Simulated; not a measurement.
**The substitutional impurity F_O in ZrO2 (P2_1/c) at charge −1**

Aim: the structure, spin and electronic states of F_O in ZrO2 (P2_1/c) with charge −1. The model is a cell of 96 host atoms with 1 O taken out and 1 F put in.

Program: an electronic-structure code. Level of theory: plane-wave PAW DFT, r2SCAN; relaxation and single points of a defect supercell at fixed charge in a uniform background. Results are calculated unless marked as measured.

### 1. The starting structure

The cell holds 96 atoms: 32 Zr, 63 O and 1 F. Cell: a = 10.304 Å, b = 10.454 Å, c = 10.658 Å, α = 90.0°, β = 99.4°, γ = 90.0°. It derives from ZrO2 (space group P2_1/c). Nearest the centre at fractional (0.465, 0.417, 0.578): F24 at 0.00 Å, Zr14 at 2.05 Å, Zr88 at 2.07 Å, Zr1 at 2.16 Å, O10 at 2.55 Å, O77 at 2.58 Å, O23 at 2.80 Å, O11 at 2.80 Å. The cell carries charge −1.

Screening for the image-charge correction: ε∞ = principal values (4.99, 5.46, 5.48), ε0 = principal values (17.55, 22.75, 24.92), computed on the host (DFPT, PBEsol, on the r2SCAN cell), and a cell off the functional's own equilibrium shifts the ionic part.

The cell's shortest repeat is 10.3 Å.

### 2. Geometry, r2SCAN

Each atom starts 0.05 Å or so off its site in a random direction. Forces are taken at one point at (¼, ¼, ¼). The cell holds 1 electron more than the neutral one, with a uniform background that keeps it neutral on the whole.

The input, qm1.relax/input.yaml:

```yaml
crystal:
  lattice:
    - [10.30448712, 0.0, 0.00352834]
    - [0.0, 10.45403705, 0.0]
    - [-1.74354127, 0.0, 10.51483505]
  atoms:
    - { symbol: Zr, position: [0.36192815, 0.47894413, 0.39512011] }
    - { symbol: Zr, position: [0.36192815, 0.27105587, 0.14512011] }
    - { symbol: Zr, position: [0.13807185, 0.22894413, 0.35487989] }
[... 4 atom lines left out ...]
    - { symbol: O, position: [0.22480158, 0.37868602, 0.23895345] }
    - { symbol: O, position: [0.27519842, 0.12131398, 0.26104655] }
    - { symbol: O, position: [0.22480158, 0.37131398, 0.48895345] }
    - { symbol: O, position: [0.4653976, 0.33315554, 0.32798761] }
[... 1 atom line left out ...]
    - { symbol: Zr, position: [0.36192815, 0.47894413, 0.89512011] }
    - { symbol: Zr, position: [0.36192815, 0.27105587, 0.64512011] }
[... 4 atom lines left out ...]
    - { symbol: O, position: [0.27519842, 0.12868602, 0.51104655] }
    - { symbol: O, position: [0.22480158, 0.37868602, 0.73895345] }
    - { symbol: O, position: [0.27519842, 0.12131398, 0.76104655] }
[... 1 atom line left out ...]
    - { symbol: O, position: [0.4653976, 0.33315554, 0.82798761] }
    - { symbol: F, position: [0.4653976, 0.41684446, 0.57798761] }
    - { symbol: Zr, position: [0.36192815, 0.97894413, 0.39512011] }
[... 1 atom line left out ...]
    - { symbol: Zr, position: [0.13807185, 0.72894413, 0.35487989] }
[... 1 atom line left out ...]
    - { symbol: O, position: [0.0346024, 0.58315554, 0.42201239] }
[... 3 atom lines left out ...]
    - { symbol: O, position: [0.27519842, 0.62131398, 0.26104655] }
[... 4 atom lines left out ...]
    - { symbol: Zr, position: [0.36192815, 0.77105587, 0.64512011] }
[... 1 atom line left out ...]
    - { symbol: Zr, position: [0.13807185, 0.52105587, 0.60487989] }
[... 2 atom lines left out ...]
    - { symbol: O, position: [0.27519842, 0.62868602, 0.51104655] }
[... 1 atom line left out ...]
    - { symbol: O, position: [0.27519842, 0.62131398, 0.76104655] }
[... 3 atom lines left out ...]
    - { symbol: Zr, position: [0.86192815, 0.47894413, 0.39512011] }
[... 1 atom line left out ...]
    - { symbol: Zr, position: [0.63807185, 0.22894413, 0.35487989] }
[... 1 atom line left out ...]
    - { symbol: O, position: [0.5346024, 0.08315554, 0.42201239] }
[... 2 atom lines left out ...]
    - { symbol: O, position: [0.72480158, 0.37868602, 0.23895345] }
[... 1 atom line left out ...]
    - { symbol: O, position: [0.72480158, 0.37131398, 0.48895345] }
[... 2 atom lines left out ...]
    - { symbol: Zr, position: [0.86192815, 0.47894413, 0.89512011] }
    - { symbol: Zr, position: [0.86192815, 0.27105587, 0.64512011] }
    - { symbol: Zr, position: [0.63807185, 0.22894413, 0.85487989] }
    - { symbol: Zr, position: [0.63807185, 0.02105587, 0.60487989] }
    - { symbol: O, position: [0.5346024, 0.08315554, 0.92201239] }
    - { symbol: O, position: [0.5346024, 0.16684446, 0.67201239] }
    - { symbol: O, position: [0.77519842, 0.12868602, 0.51104655] }
    - { symbol: O, position: [0.72480158, 0.37868602, 0.73895345] }
    - { symbol: O, position: [0.77519842, 0.12131398, 0.76104655] }
    - { symbol: O, position: [0.72480158, 0.37131398, 0.98895345] }
[... 4 atom lines left out ...]
    - { symbol: Zr, position: [0.63807185, 0.72894413, 0.35487989] }
[... 1 atom line left out ...]
    - { symbol: O, position: [0.5346024, 0.58315554, 0.42201239] }
[... 9 atom lines left out ...]
    - { symbol: Zr, position: [0.63807185, 0.72894413, 0.85487989] }
    - { symbol: Zr, position: [0.63807185, 0.52105587, 0.60487989] }
    - { symbol: O, position: [0.5346024, 0.58315554, 0.92201239] }
    - { symbol: O, position: [0.5346024, 0.66684446, 0.67201239] }
    - { symbol: O, position: [0.77519842, 0.62868602, 0.51104655] }
[... 1 atom line left out ...]
    - { symbol: O, position: [0.77519842, 0.62131398, 0.76104655] }
[... 2 atom lines left out ...]
    - { symbol: O, position: [0.9653976, 0.91684446, 0.57798761] }
  host:
    repeats: [2, 2, 2]
    atoms:
      - { symbol: Zr, position: [0.7238563, 0.95788826, 0.79024022] }
      - { symbol: Zr, position: [0.7238563, 0.54211174, 0.29024022] }
      # ... 10 more atoms of the perfect host
total_charge: -1
basis:
  ecutwfc: 500
  xc_grid: 2
hamiltonian:
  xc: r2scan
  pseudopotentials: { kind: paw, paw: { folder: soft_1 } }
kpoints:
  mp_grid: { grid: [1, 1, 1], shift: [0.25, 0.25, 0.25] }
scf:
  occupations: { method: fixed }
  max_iter: 80
output:
  forces: true
  charged_corrections:
    epsilon: [[5.41, 0.0, 0.17], [0.0, 5.46, 0.0], [0.17, 0.0, 5.06]]
    static_epsilon: [[24.57, 0.0, 1.56], [0.0, 22.75, 0.0], [1.56, 0.0, 17.9]]
    defect_position: [0.465398, 0.416844, 0.577988]
relax:
  f_tol: 0.02
  max_steps: 80
  random_displacement: { amplitude: 0.05, seed: 4621 }
checkpoint:
  write: "../qm1.relax.run"
  compress: false
  write_wavefunctions: true
  write_every: 100000
```

The run is started by

```bash
$ dft run input.yaml --threads 4 --pin off --max-ram 15073MiB --backend cpu --events-out ev --progress --plain --runs-dir out
```

Numbers of over 12 decimals in the logs are rounded to 6 here.

The log of the run:

```text
[... repeated set-up lines and file paths are left out, and long positions are rounded to six places ...]
Engine: dft, aarch64-unknown-linux-gnu
Pseudopotentials: kind: paw
Pseudopotential: Zr, paw, valence charge 12, recommended cutoff 500 eV (meta_gga), soft_1/Zr.paw
Pseudopotential: O, paw, valence charge 6, recommended cutoff 500 eV (meta_gga), soft_1/O.paw
Pseudopotential: F, paw, valence charge 7, recommended cutoff 500 eV (meta_gga), soft_1/F.paw
Functional definition: r2SCAN
  parameter k0 = 0.174
  parameter k1 = 0.065
  parameter a1 = 4.9479
  exchange = r2scan_x(k0 = k0, k1 = k1, a1 = a1)
  correlation = r2scan_c
Crystal: 96 atoms, lattice volume = 1132.759 Å³
Basis set: ecut = 500 eV, 28759 PW (Γ), exchange–correlation on 160×160×160 points (8 copies of the dense FFT grid, shifted against one another)
Bands: 481, of which v1, the nominal top of the filled ones, is band 385 counted from 1 (384 counted from 0)
Symmetry: 1 space group operations
k-points: 1
Non-local potential: Zr, projectors of the file, l = 0: 3, l = 1: 2, l = 2: 2, l = 3: 1
Non-local potential: O, projectors of the file, l = 0: 2, l = 1: 2, l = 2: 1
Non-local potential: F, projectors of the file, l = 0: 2, l = 1: 2, l = 2: 1
PAW form: soft (Blöchl's): semilocal exchange-correlation on the pseudo side does not see the compensation charge
PAW frozen core: Zr, regenerated for the run's functional (the file was generated under x = pbe(κ = 0.804, μ = 0.219515), c = pbe(β = 0.066725))
PAW frozen core: O, regenerated for the run's functional (the file was generated under x = pbe(κ = 0.804, μ = 0.219515), c = pbe(β = 0.066725))
PAW frozen core: F, regenerated for the run's functional (the file was generated under x = pbe(κ = 0.804, μ = 0.219515), c = pbe(β = 0.066725))
PAW one-centre angular grid: Zr, 590 points (default); XC on 160 Gauss nodes
PAW one-centre angular grid: O, 302 points (default); XC on 160 Gauss nodes
PAW one-centre angular grid: F, 302 points (default); XC on 160 Gauss nodes
Initial density: superposition of atomic densities (chi_scale 0.1, normalization cell, long waves kept (reshape's long-wave potential 0.26 eV rms))
Initial wavefunctions: pseudopotential atomic-orbital guess
Functional: x = r2scan, c = r2scan; τ floored in thin density (d = 2e-4 eV/Å³)
SCF iter   1: F=—  HF=-171050.557537 eV  |F-HF|=—  |Δ(HF+E_count)|=         —  Δρ=7.54e-2  dr2=8.06e1  dr2_τ=8.89e0  ethr=3.10e-3  ⟨swp⟩=4.0  Hψ=1436  notcnv=0  defer=91
preconditioner: auto → Resta (q_TF=auto, 2.558 Å⁻¹)  ε∞=5.1  [insulator: Δε(μ)=0.121 eV  Ē_g=12.336 eV  n_scr=316 (ndim 8)  ℏωp=25.0 eV  f_vac=0.000  ε∞_Penn≈5.1]
SCF iter   2: F=—  HF=-171045.660407 eV  |F-HF|=—  |Δ(HF+E_count)|=    4.90e0  Δρ=4.00e-2  dr2=1.48e1  dr2_τ=1.66e0  ethr=3.10e-3  ⟨swp⟩=4.0  Hψ=1275  notcnv=0  defer=89
SCF iter   3: F=—  HF=-171047.132428 eV  |F-HF|=—  |Δ(HF+E_count)|=    1.47e0  Δρ=1.95e-2  dr2=4.80e0  dr2_τ=2.91e-1  ethr=1.92e-3  ⟨swp⟩=3.0  Hψ=877  notcnv=0  defer=91
SCF iter   4: F=—  HF=-171047.417774 eV  |F-HF|=—  |Δ(HF+E_count)|=   2.85e-1  Δρ=7.50e-3  dr2=1.96e0  dr2_τ=1.47e-1  ethr=6.23e-4  ⟨swp⟩=3.0  Hψ=878  notcnv=0  defer=92
SCF iter   5: F=—  HF=-171047.224898 eV  |F-HF|=—  |Δ(HF+E_count)|=   1.93e-1  Δρ=2.95e-3  dr2=1.72e-1  dr2_τ=1.11e-2  ethr=2.54e-4  ⟨swp⟩=4.0  Hψ=590  notcnv=0  defer=94
SCF iter   6: F=—  HF=-171047.236020 eV  |F-HF|=—  |Δ(HF+E_count)|=   1.11e-2  Δρ=1.82e-3  dr2=1.02e-1  dr2_τ=7.59e-3  ethr=2.23e-5  ⟨swp⟩=4.0  Hψ=912  notcnv=0  defer=94
SCF iter   7: F=—  HF=-171047.231892 eV  |F-HF|=—  |Δ(HF+E_count)|=   4.13e-3  Δρ=8.30e-4  dr2=1.58e-2  dr2_τ=1.32e-3  ethr=1.33e-5  ⟨swp⟩=4.0  Hψ=657  notcnv=0  defer=94
SCF iter   8: F=—  HF=-171047.232090 eV  |F-HF|=—  |Δ(HF+E_count)|=   1.99e-4  Δρ=3.21e-4  dr2=1.68e-3  dr2_τ=2.11e-4  ethr=2.06e-6  ⟨swp⟩=4.0  Hψ=782  notcnv=0  defer=94
SCF iter   9: F=—  HF=-171047.230467 eV  |F-HF|=—  |Δ(HF+E_count)|=   1.62e-3  Δρ=9.77e-5  dr2=1.29e-4  dr2_τ=1.20e-5  ethr=2.18e-7  ⟨swp⟩=2.0  Hψ=834  notcnv=0  defer=94
SCF iter  10: F=—  HF=-171047.230495 eV  |F-HF|=—  |Δ(HF+E_count)|=   2.83e-5  Δρ=6.26e-5  dr2=5.74e-5  dr2_τ=4.90e-6  ethr=1.68e-8  ⟨swp⟩=2.0  Hψ=777  notcnv=0  defer=94
SCF iter  11: F=—  HF=-171047.230491 eV  |F-HF|=—  |Δ(HF+E_count)|=   3.96e-6  Δρ=2.05e-5  dr2=1.23e-5  dr2_τ=7.41e-7  ethr=7.46e-9  ⟨swp⟩=3.0  Hψ=651  notcnv=0  defer=94
SCF iter  12: F=-171047.230489 eV  HF=-171047.230491 eV  |F-HF|=2.32e-6  |Δ(HF+E_count)|=   6.83e-8  Δρ=1.22e-5  dr2=3.34e-6  dr2_τ=2.35e-7  ethr=1.30e-9  ⟨swp⟩=4.0  Hψ=1256  notcnv=0
SCF 1 converged in 12 iterations: F = -171047.230489 eV  dr2 = 3.34e-6
  greatest PAW one-centre occupation: 1.005 electrons in one spin orbital (limit 2), on the Zr atom at site 26 (counted from 0), in its partial waves of l = 0
relax step   1: F+E_penalty+E_count = -171047.23048862 eV  Δ(F+E_penalty+E_count) = +0.000e0 eV  max|allowed force component| = 2.846e0 eV/Å  Δτ_max = 0.0000 Å  (12 SCF iters, dr2 threshold 1.00e-5 eV, accepted)
[... the SCF cycles and remarks between the steps are left out from here to the last step ...]
relax step   2: F+E_penalty+E_count = -171049.00436491 eV  Δ(F+E_penalty+E_count) = -1.774e0 eV  max|allowed force component| = 9.424e-1 eV/Å  Δτ_max = 0.1699 Å  (7 SCF iters, dr2 threshold 1.00e-4 eV, accepted)
relax step   3: F+E_penalty+E_count = -171049.79270955 eV  Δ(F+E_penalty+E_count) = -7.883e-1 eV  max|allowed force component| = 2.000e-1 eV/Å  Δτ_max = 0.1119 Å  (7 SCF iters, dr2 threshold 5.55e-5 eV, accepted)
relax step   4: F+E_penalty+E_count = -171049.81332170 eV  Δ(F+E_penalty+E_count) = -2.061e-2 eV  max|allowed force component| = 1.065e-1 eV/Å  Δτ_max = 0.0307 Å  (7 SCF iters, dr2 threshold 2.50e-6 eV, accepted)
relax step   5: F+E_penalty+E_count = -171049.82012127 eV  Δ(F+E_penalty+E_count) = -6.800e-3 eV  max|allowed force component| = 6.461e-2 eV/Å  Δτ_max = 0.0238 Å  (7 SCF iters, dr2 threshold 7.10e-7 eV, accepted)
relax step   6: F+E_penalty+E_count = -171049.82378233 eV  Δ(F+E_penalty+E_count) = -3.661e-3 eV  max|allowed force component| = 2.002e-2 eV/Å  Δτ_max = 0.0098 Å  (6 SCF iters, dr2 threshold 1.18e-6 eV, accepted)
SCF iter   1: F=—  HF=-171049.825582 eV  |F-HF|=—  |Δ(HF+E_count)|=         —  Δρ=9.52e-5  dr2=1.12e-4  dr2_τ=1.12e-3  ethr=5.65e-8  ⟨swp⟩=5.0  Hψ=1042  notcnv=0  defer=94
SCF iter   2: F=—  HF=-171049.825725 eV  |F-HF|=—  |Δ(HF+E_count)|=   1.44e-4  Δρ=4.54e-5  dr2=1.63e-5  dr2_τ=2.13e-6  ethr=1.45e-8  ⟨swp⟩=2.0  Hψ=899  notcnv=0  defer=90
SCF iter   3: F=—  HF=-171049.823903 eV  |F-HF|=—  |Δ(HF+E_count)|=   1.82e-3  Δρ=1.87e-5  dr2=3.21e-6  dr2_τ=3.65e-7  ethr=2.11e-9  ⟨swp⟩=2.0  Hψ=744  notcnv=0  defer=90
SCF iter   4: F=—  HF=-171049.823904 eV  |F-HF|=—  |Δ(HF+E_count)|=   4.79e-7  Δρ=5.54e-6  dr2=3.23e-7  dr2_τ=4.69e-8  ethr=4.17e-10  ⟨swp⟩=2.0  Hψ=648  notcnv=0  defer=90
SCF iter   5: F=-171049.823904 eV  HF=-171049.823904 eV  |F-HF|=1.39e-8  |Δ(HF+E_count)|=   5.45e-8  Δρ=2.23e-6  dr2=5.65e-8  dr2_τ=5.99e-9  ethr=1.30e-11  ⟨swp⟩=5.0  Hψ=1449  notcnv=0
SCF 7 converged in 5 iterations: F = -171049.823904 eV  dr2 = 5.65e-8
relax step   7: F+E_penalty+E_count = -171049.82390361 eV  Δ(F+E_penalty+E_count) = -1.213e-4 eV  max|allowed force component| = 8.847e-3 eV/Å  Δτ_max = 0.0014 Å  (5 SCF iters, accepted)
NSCF: frozen V_eff on 1 k-points
the band table was solved once a step of the walk had ended and its energy, with any forces and stress, was formed, with the checks that follow a solve (2014 applications of the Hamiltonian). They found nothing against the state; [...]
iter 1 solved again at ethr=7.33e-12 eV; its pass at ethr=3.10e-3 eV (dr2=5.64e-8 eV) is discarded
SCF iter   1: F=—  HF=-171049.823904 eV  |F-HF|=—  |Δ(HF+E_count)|=         —  Δρ=2.23e-6  dr2=5.66e-8  dr2_τ=5.99e-9  ethr=7.33e-12  ⟨swp⟩=1.0  Hψ=1336  notcnv=0
SCF iter   2: F=-171049.823904 eV  HF=-171049.823904 eV  |F-HF|=5.18e-9  |Δ(HF+E_count)|=   4.54e-9  Δρ=1.10e-6  dr2=1.30e-8  dr2_τ=1.40e-9  ethr=7.33e-12  ⟨swp⟩=3.0  Hψ=1253  notcnv=0
SCF 8 converged in 2 iterations: F = -171049.823904 eV  dr2 = 1.30e-8
NSCF: frozen V_eff on 1 k-points
the band table was solved once a step of the walk had ended and its energy, with any forces and stress, was formed, with the checks that follow a solve (1352 applications of the Hamiltonian). They found nothing against the state; [...]
SCF converged after 2 iterations
Free energy (F): -171049.823904 eV
Harris-Foulkes:  -171049.823904 eV  (|F-HF|=5.18e-9)
Internal energy: -171049.823904 eV  (E = F + TS)
E sigma→0 (E₀):  -171049.823904 eV
Fermi energy:    14.251944 eV
--- Per-component energies (eV) ---
  E_band       = -3642.071746
  E_kinetic    = 21095.006406
  E_local      = -40120.816110  (includes V_loc(G=0)·N_el)
  E_nonlocal   = 5641.406220
  E_hartree    = 14011.736434
  E_xc         = -9401.495240
  E_vxc        = -13137.353105  (∫ρ·V_xc dr)
  E_paw        = -105966.893429  (= ΣΔE_a)
  E_vpaw       = -5947.074337  (= ΣTr[D̂ρ^β])
  E_aug_tail   = 0.016976  (compensation charges beyond the density's cutoff)
  E_vtau       = 803.269904  (kinetic-family band-sum trace: ∫τ·v_τ [+ j·A + Jᵃ·Aᵃ] dr)
  E_ewald      = -56301.469739
  E_core_change = -7.315421  (= ΣΔE_core)
  E_smearing   = -0.000000  (= −TS)
  E_closure    = -0.000000  (closes the sum)
  E_deformation_potential = -20.122878  (in the stress; not in F)
  Σ components = -171049.823904   (vs F -171049.823904, Δ=0.00e0)
--- Forces (eV/Å), atoms counted from 1 ---
  atom   1  Zr    -0.00274171    -0.00310386     0.00487213
  atom   2  Zr    -0.00538622    -0.00279071     0.00410442
  [... 7 atoms left out ...]
  atom  10  O     -0.00243211    -0.00241917     0.00025007
  atom  11  O      0.00167492     0.00073822    -0.00095792
  [... 2 atoms left out ...]
  atom  14  Zr     0.00034782    -0.00412231     0.00114898
  [... 8 atoms left out ...]
  atom  23  O     -0.00110179    -0.00179088     0.00146978
  atom  24  F      0.00336841     0.00880618    -0.00481363
  [... 41 atoms left out ...]
  atom  66  O     -0.00130160     0.00097957    -0.00241909
  [... 10 atoms left out ...]
  atom  77  O      0.00159361     0.00004848     0.00041947
  [... 10 atoms left out ...]
  atom  88  Zr     0.00788424    -0.00169791     0.00071782
  [... 1 atom left out ...]
  atom  90  O      0.00012959     0.00209215    -0.00080260
  [... 6 atoms left out ...]
  max |Σ_I F_I| component: 1.86e-3 eV/Å
--- Charged-cell corrections in eV (Makov–Payne, q = -1.000 e, ε = [[24.570, 0.000, 1.560], [0.000, 22.750, 0.000], [1.560, 0.000, 17.900]]) ---
  F (periodic)     = -171049.823904  (uncorrected; the corrections below are reported, never added to it)
  E_corr1          = +0.090423  (monopole, q²α_M/2ε̄L, of the cell on which ε is isotropic)
  F Makov-Payne    = -171049.733481  (F + E_corr1; no measured alignment; for a localised charge, not one spread in a band: unchecked)
  no potential alignment in this run, which stands beside a crystal: run the host's input off dft write-host-input, and read the two finished runs by dft place-levels (neither reads a slab, a wire or a sheet, whose cell leaves a vacuum)
--- Band table (eV) ---
  k-point 0: bands = ["-39.0696", "-39.0583", "-38.9776", "-38.9534", [... 473 left out ...] "17.5013", "17.5088", "17.5637", "17.5859"]
--- Relaxed structure (7 steps of the walk, 7 accepted, 0 SCFs on fresh bases) ---
  F+E_penalty+E_count = -171049.82390361 eV   max|allowed force component| = 8.847e-3 eV/Å
  atoms:
    - { symbol: Zr, position: [0.358804, 0.483722, 0.387584] }
    - { symbol: Zr, position: [0.361288, 0.270973, 0.144547] }
    [... 7 atoms left out ...]
    - { symbol: O, position: [0.236964, 0.370569, 0.490418] }
    - { symbol: O, position: [0.464804, 0.333429, 0.331517] }
    [... 2 atoms left out ...]
    - { symbol: Zr, position: [0.355134, 0.261957, 0.649357] }
    [... 8 atoms left out ...]
    - { symbol: O, position: [0.464206, 0.334145, 0.824615] }
    - { symbol: F, position: [0.470261, 0.417630, 0.582633] }
    [... 41 atoms left out ...]
    - { symbol: O, position: [0.533775, 0.170873, 0.668147] }
    [... 10 atoms left out ...]
    - { symbol: O, position: [0.537042, 0.580510, 0.425357] }
    [... 10 atoms left out ...]
    - { symbol: Zr, position: [0.651184, 0.528408, 0.605938] }
    [... 1 atom left out ...]
    - { symbol: O, position: [0.535586, 0.664565, 0.672181] }
    [... 6 atoms left out ...]
```

Wall time 6.1 min (4 threads of Arm Neoverse V2, shared host); peak memory 4.2 GiB.

The steps of the relaxation:

```csv
step,energy less that of the first step (eV),largest force component (eV/Å)
1,0.0000,2.8458
2,-1.7739,0.9424
3,-2.5622,0.2000
4,-2.5828,0.1065
5,-2.5896,0.0646
6,-2.5933,0.0200
7,-2.5934,0.0088
```

The atoms that moved most (Å, from the sites as typed, ahead of the random displacement, the mean shift of all atoms taken out):

```csv
atom,dx,dy,dz,length
Zr88,0.130,0.074,0.015,0.151
Zr14,-0.080,-0.098,0.049,0.136
O10,0.120,-0.010,0.020,0.122
Zr1,-0.022,0.047,-0.075,0.091
O43,0.066,-0.040,-0.015,0.078
O91,0.074,-0.001,-0.016,0.075
O29,0.048,-0.043,-0.019,0.067
F24,0.039,0.006,0.053,0.066
```

The largest force component ends at 0.0088 eV/Å, within the tolerance of 0.02 eV/Å. The energy fell by 2.59 eV, counted from the randomly displaced start.

Neighbours of F24 at the end:

```csv
atom,distance (Å)
Zr88,2.174
Zr14,2.199
Zr1,2.311
O10,2.493
O77,2.561
O23,2.733
O66,2.778
O90,2.796
O11,2.809
```

(Part 1 of 2 ends here.)

[Logs are printed without paths, hosts, clocks, repeated set-up lines and the standing remarks that a program may print on its own settings, such as how far it seeks lower states.]

[Hosts, paths, dates, database ids (printed as entryN), source tags and the programs' standing remarks are cut or masked in the printed files.]

[A defect's name tells the site on which it was built; relaxed atoms can leave that site.]

[For some hosts the program warned that the k-mesh of the response run may be too coarse for force constants and the static dielectric constant; such warnings are not shown here.]
